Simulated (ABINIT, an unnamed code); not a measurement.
## CaS (Oldhamite): G0W0 with ABINIT, start to end

Aim: the G0W0 gap of CaS (Oldhamite) on PBE, step by step.

Main program and level: ABINIT 10.8.3; PBE and many-body steps on it, plane waves.

The database entry behind the starting cell differs from later determinations by our own check (0.1 to 0.3 % short, probably kX units), so it need not match the best structure at ambient conditions.

## Step 1: The starting structure

Symmetry: Fm-3m, No. 225, cubic system. The conventional cell has a = 5.686 Å, b = 5.686 Å, c = 5.686 Å, α = 90.00°, β = 90.00°, γ = 90.00°. Ca has 6 S at 2.84 Å nearest. Nearest to S lie 6 Ca at 2.84 Å. Farther neighbours and most contacts between anions are not listed.

Coordinates:

```cif
data_structure
_symmetry_space_group_name_H-M 'P 1'
_symmetry_Int_Tables_number 1
_cell_length_a 4.0206
_cell_length_b 4.0206
_cell_length_c 4.0206
_cell_angle_alpha 60.000
_cell_angle_beta 60.000
_cell_angle_gamma 60.000
_cell_volume 45.96
loop_
_atom_site_label
_atom_site_type_symbol
_atom_site_fract_x
_atom_site_fract_y
_atom_site_fract_z
_atom_site_occupancy
Ca1 Ca 0.00000 0.00000 0.00000 1
S2 S 0.50000 0.50000 0.50000 1
```

The cell and positions come from the Crystallography Open Database and are kept as given unless a step says otherwise.

## Step 2: Ground state

This step: ABINIT 10.8.3; DFT, PBE, plane waves, norm-conserving pseudopotentials.

The ground-state density comes first.

run.abi reads:

```
acell 3*1.0 Angstrom
rprim 
  -0.000000000000 2.843000000000 2.843000000000
  2.843000000000 0.000000000000 2.843000000000
  2.843000000000 2.843000000000 0.000000000000
ntypat 2
znucl 20 16
natom 2
typat 1 2
xred 
  0.000000000000 0.000000000000 0.000000000000
  0.500000000000 0.500000000000 0.500000000000
pp_dirpath "pseudos"
pseudos "Ca.upf, S.upf"
ecut 28
ngkpt 6 6 6
nshiftk 1
shiftk 0 0 0
kptopt 1
chksymbreak 0
nband 13
occopt 1
tolvrs 1e-10
nstep 60
prtwf 0
optforces 0
optstress 0
indata_prefix "in"
outdata_prefix "out"
tmpdata_prefix "tmp"
```

Run with:

```
$ OMP_NUM_THREADS=1 mpirun -n 4 abinit run.abi > log
```

Numbers of over 12 decimals in the logs are rounded to 6 here.

The program printed:

```text
.Version 10.8.3 of ABINIT. v10.8.2 released Aug 2026.

 Symmetries : space group Fm -3 m (#225); Bravais cF (face-center cubic)
================================================================================
 Values of the parameters that define the memory need of the present run
     intxc =       0    ionmov =       0      iscf =       7    lmnmax =       6
     lnmax =       6     mgfft =      40  mpssoang =       3    mqgrid =    3001
     natom =       2  nloc_mem =       1    nspden =       1   nspinor =       1
    nsppol =       1      nsym =      48    n1xccc =    2501    ntypat =       2
    occopt =       1   xclevel =       2
-    mband =          13        mffmem =           1         mkmem =           4
       mpw =        2210          nfft =       64000          nkpt =          16
================================================================================
  Rough estimation (10% accuracy) of disk space for files :
================================================================================

--------------------------------------------------------------------------------
------------- Echo of variables that govern the present computation ------------
--------------------------------------------------------------------------------
 -outvars: echo values of preprocessed input variables --------
            acell      1.8897261259E+00  1.8897261259E+00  1.8897261259E+00 Bohr

      chksymbreak           0
             ecut      2.80000000E+01 Hartree
-          fftalg         312

              ixc     -101130
              kpt      0.00000000E+00  0.00000000E+00  0.00000000E+00
                       1.66666667E-01  0.00000000E+00  0.00000000E+00
                       3.33333333E-01  0.00000000E+00  0.00000000E+00
                       5.00000000E-01  0.00000000E+00  0.00000000E+00
                       1.66666667E-01  1.66666667E-01  0.00000000E+00
                       3.33333333E-01  1.66666667E-01  0.00000000E+00
                       5.00000000E-01  1.66666667E-01  0.00000000E+00
                      -3.33333333E-01  1.66666667E-01  0.00000000E+00
                      -1.66666667E-01  1.66666667E-01  0.00000000E+00
   [... 5 further rows ...]
                      -3.33333333E-01  3.33333333E-01  1.66666667E-01
                      -3.33333333E-01  5.00000000E-01  1.66666667E-01
         kptrlatt        6    0    0      0    6    0      0    0    6
          kptrlen      4.55871010E+01
P           mkmem           4
            natom           2
            nband          13
            ngfft          40      40      40
             nkpt          16
            nstep          60
             nsym          48
           ntypat           2
              occ      2.000000  2.000000  2.000000  2.000000  2.000000  2.000000
                       2.000000  2.000000  0.000000  0.000000  0.000000  0.000000
                       0.000000
        optforces           0
        optstress           0
            prtwf           0
            rprim     -0.0000000000E+00  2.8430000000E+00  2.8430000000E+00
[...]
spgroup         225

           tolvrs      1.00000000E-10

             xred      0.0000000000E+00  0.0000000000E+00  0.0000000000E+00
[...]
znucl       20.00000   16.00000

================================================================================

 chkinp: Checking input parameters for consistency.

================================================================================
== DATASET  1 ==================================================================
-   mpi_nproc: 4, omp_nthreads: 1 (-1 if OMP is not activated)

--- !DatasetInfo
iteration_state: {dtset: 1, }
dimensions: {natom: 2, nkpt: 16, mband: 13, nsppol: 1, nspinor: 1, nspden: 1, mpw: 2210, }
cutoff_energies: {ecut:  28.0, pawecutdg:  -1.0, }
electrons: {nelect:   1.60000000E+01, charge:   0.00000000E+00, occopt:   1.00000000E+00, tsmear:   1.00000000E-02, }

 Real(R)+Recip(G) space primitive vectors, cartesian coordinates (Bohr,Bohr^-1):
 R(1)=  0.0000000  5.3724914  5.3724914  G(1)= -0.0930667  0.0930667  0.0930667
 R(2)=  5.3724914  0.0000000  5.3724914  G(2)=  0.0930667 -0.0930667  0.0930667
 R(3)=  5.3724914  5.3724914  0.0000000  G(3)=  0.0930667  0.0930667 -0.0930667
 Unit cell volume ucvol=  3.1013957E+02 bohr^3
 Angles (23,13,12)=  6.00000000E+01  6.00000000E+01  6.00000000E+01 degrees

 getcut: wavevector=  0.0000  0.0000  0.0000  ngfft=  40  40  40
         ecut(hartree)=     28.000   => boxcut(ratio)=   2.21017

 getcut : COMMENT -
  Note that boxcut > 2.2 ; recall that boxcut=Gcut(box)/Gcut(sphere) = 2
  is sufficient for exact treatment of convolution.
  Such a large boxcut is a waste : you could raise ecut
  e.g. ecut=   34.193873 Hartrees makes boxcut=2

--- Pseudopotential description ------------------------------------------------
- Ca Generated using ONCVPSP code by D. R. Hamann
- 20.00000  10.00000  171031                  znucl, zion, pspdat
12 -101130 2 -1 1766                          pspcod,pspxc,lmax,lloc,mmax
     nproj     2     2     2
  pspatm : epsatm=   12.33471919
         --- l  ekb(1:nproj) -->
[...]
pspatm: atomic psp has been read  and splines computed

- S Generated using ONCVPSP code by D. R. Hamann
- 16.00000   6.00000  171031                  znucl, zion, pspdat
12 -101130 2 -1 1146                          pspcod,pspxc,lmax,lloc,mmax
     nproj     2     2     2
  pspatm : epsatm=    9.01821529
         --- l  ekb(1:nproj) -->
[...]
2   -3.547662   -0.986524
 pspatm: atomic psp has been read  and splines computed

   3.41646952E+02                                ecore*ucvol(ha*bohr**3)
--------------------------------------------------------------------------------

_setup2: Arith. and geom. avg. npw (full set) are    2194.079    2194.054

================================================================================

--- !BeginCycle
iteration_state: {dtset: 1, }
solver: {iscf: 7, nstep: 60, nline: 4, wfoptalg: 0, }
tolerances: {tolvrs: 1.00E-10, }

     iter   Etot(hartree)      deltaE(h)  residm     vres2
 ETOT  1  -49.876104770772    -4.988E+01 9.347E-02 9.002E+01
 ETOT  2  -49.904708272429    -2.860E-02 3.606E-02 2.251E+01
 ETOT  3  -49.908034044516    -3.326E-03 7.276E-03 6.955E-02
 ETOT  4  -49.908043790037    -9.746E-06 1.370E-03 1.576E-03
 ETOT  5  -49.908044050612    -2.606E-07 8.648E-04 3.287E-04
 ETOT  6  -49.908044083362    -3.275E-08 4.114E-04 7.285E-06
 ETOT  7  -49.908044083939    -5.771E-10 3.239E-04 4.443E-07
 ETOT  8  -49.908044083980    -4.116E-11 3.204E-04 6.224E-10
 ETOT  9  -49.908044083983    -3.162E-12 2.377E-04 1.059E-11

 At SCF step    9       vres2   =  1.06E-11 < tolvrs=  1.00E-10 =>converged.

--- !ResultsGS
iteration_state: {dtset: 1, }
comment   : Summary of ground state results
lattice_vectors:
- [ -0.0000000,   5.3724914,   5.3724914, ]
- [  5.3724914,   0.0000000,   5.3724914, ]
- [  5.3724914,   5.3724914,   0.0000000, ]
lattice_lengths: [   7.59785,    7.59785,    7.59785, ]
lattice_angles: [ 60.000,  60.000,  60.000, ] # degrees, (23, 13, 12)
lattice_volume:   3.1013957E+02
convergence: {deltae: -3.162E-12, res2:  1.059E-11, residm:  2.377E-04, diffor:  0.000E+00, }
etotal    :  -4.99080441E+01
entropy   :   0.00000000E+00
fermie    :   1.54929128E-01
cartesian_stress_tensor: null
pressure_GPa: null
xred      :
- [  0.0000E+00,   0.0000E+00,   0.0000E+00, Ca]
- [  5.0000E-01,   5.0000E-01,   5.0000E-01,  S]
cartesian_forces: null
force_length_stats: {min: null, max: null, mean: null, }

 Integrated electronic density in atomic spheres:
 ------------------------------------------------
 Atom  Sphere_radius  Integrated_density
    1        2.00000          7.57634939
    2        2.00000          3.91798012
================================================================================

 ----iterations are completed or convergence reached----

 Mean square residual over all n,k,spin=   26.367E-07; max=  23.774E-05
 reduced coordinates (array xred) for    2 atoms
       0.000000000000      0.000000000000      0.000000000000
       0.500000000000      0.500000000000      0.500000000000
 rms dE/dt=  0.0000E+00; max dE/dt=  0.0000E+00; dE/dt below (all hartree)
    1       0.000000000000      0.000000000000      0.000000000000
    2       0.000000000000      0.000000000000      0.000000000000

 cartesian coordinates (angstrom) at end:
    1      0.000000     0.000000     0.000000
    2      2.843000     2.843000     2.843000
 length scales=  1.889726125908  1.889726125908  1.889726125908 bohr
              =  1.000000000000  1.000000000000  1.000000000000 angstroms
 prteigrs : about to open file out_EIG
 Fermi (or HOMO) energy (hartree) =   0.15493   Average Vxc (hartree)=  -0.34626
 Eigenvalues (hartree) for nkpt=  16  k points:
 kpt#   1, nband= 13, wtk=  0.00463, kpt=  0.0000  0.0000  0.0000 (reduced coord)
  -1.28617   -0.58697   -0.58697   -0.58697   -0.26163    0.15493    0.15493    0.15493
   0.30791    0.30791    0.30793    0.30865    0.32966
 prteigrs : prtvol=0 or 1, do not print more k-points.

--- !EnergyTerms
iteration_state     : {dtset: 1, }
comment             : Components of total free energy in Hartree
kinetic             :  1.72031933490150E+01
hartree             :  9.41871708399366E+00
xc                  : -1.05869088750642E+01
Ewald energy        : -3.51005304371926E+01
psp_core            :  1.10159098579617E+00
local_psp           : -3.67428854818481E+01
non_local_psp       :  4.79877929131690E+00
total_energy        : -4.99080440839831E+01
total_energy_eV     : -1.35806706435071E+03
band_energy         : -5.98095942097923E+00

== END DATASET(S) ==============================================================
================================================================================

 -outvars: echo values of variables after computation  --------
           etotal     -4.9908044084E+01
            nband          13
             nkpt          16
          spgroup         225
 [... the other variables as echoed above ...]

 Calculation completed.
```

The job ended after 6 s (4 MPI ranks of Intel Xeon Platinum 8488C (Sapphire Rapids), shared host; peak memory 0.35 GiB; 21 s of CPU time).

Numbers from this step:

```yaml
total_energy: -1358.0671 eV
gap: 2.353 eV
k_of_the_valence_top: 0, 0, 0
k_of_the_conduction_bottom: 0.5, 0.5, 0
least_direct_gap: 3.162 eV
```

The gap is indirect, with the least direct gap 0.81 eV higher.

[end of part 1 of 3]

[Paths, hosts, dates, memory and timing lines, banners, echoed tables and standing remarks are left out of the program output.]

[Logs are printed without paths, hosts, clocks, repeated set-up lines and the standing remarks that a program may print on its own settings, such as how far it seeks lower states.]

[Runs of the session that timed out or met a known fault of the program may be left out.]

[Hosts, paths, dates, database ids (printed as entryN), source tags and the programs' standing remarks are cut or masked in the printed files.]

[G0W0 gaps are taken among the corrected bands and points alone; a level outside them can change the order at an edge.]

[Where the unnamed code stands beside ABINIT at settings called matched, ABINIT's density can come from a denser mesh and the files from another edition; pairs whose starting gaps differed by over 0.03 eV were left out, so agreement reads better than it is.]
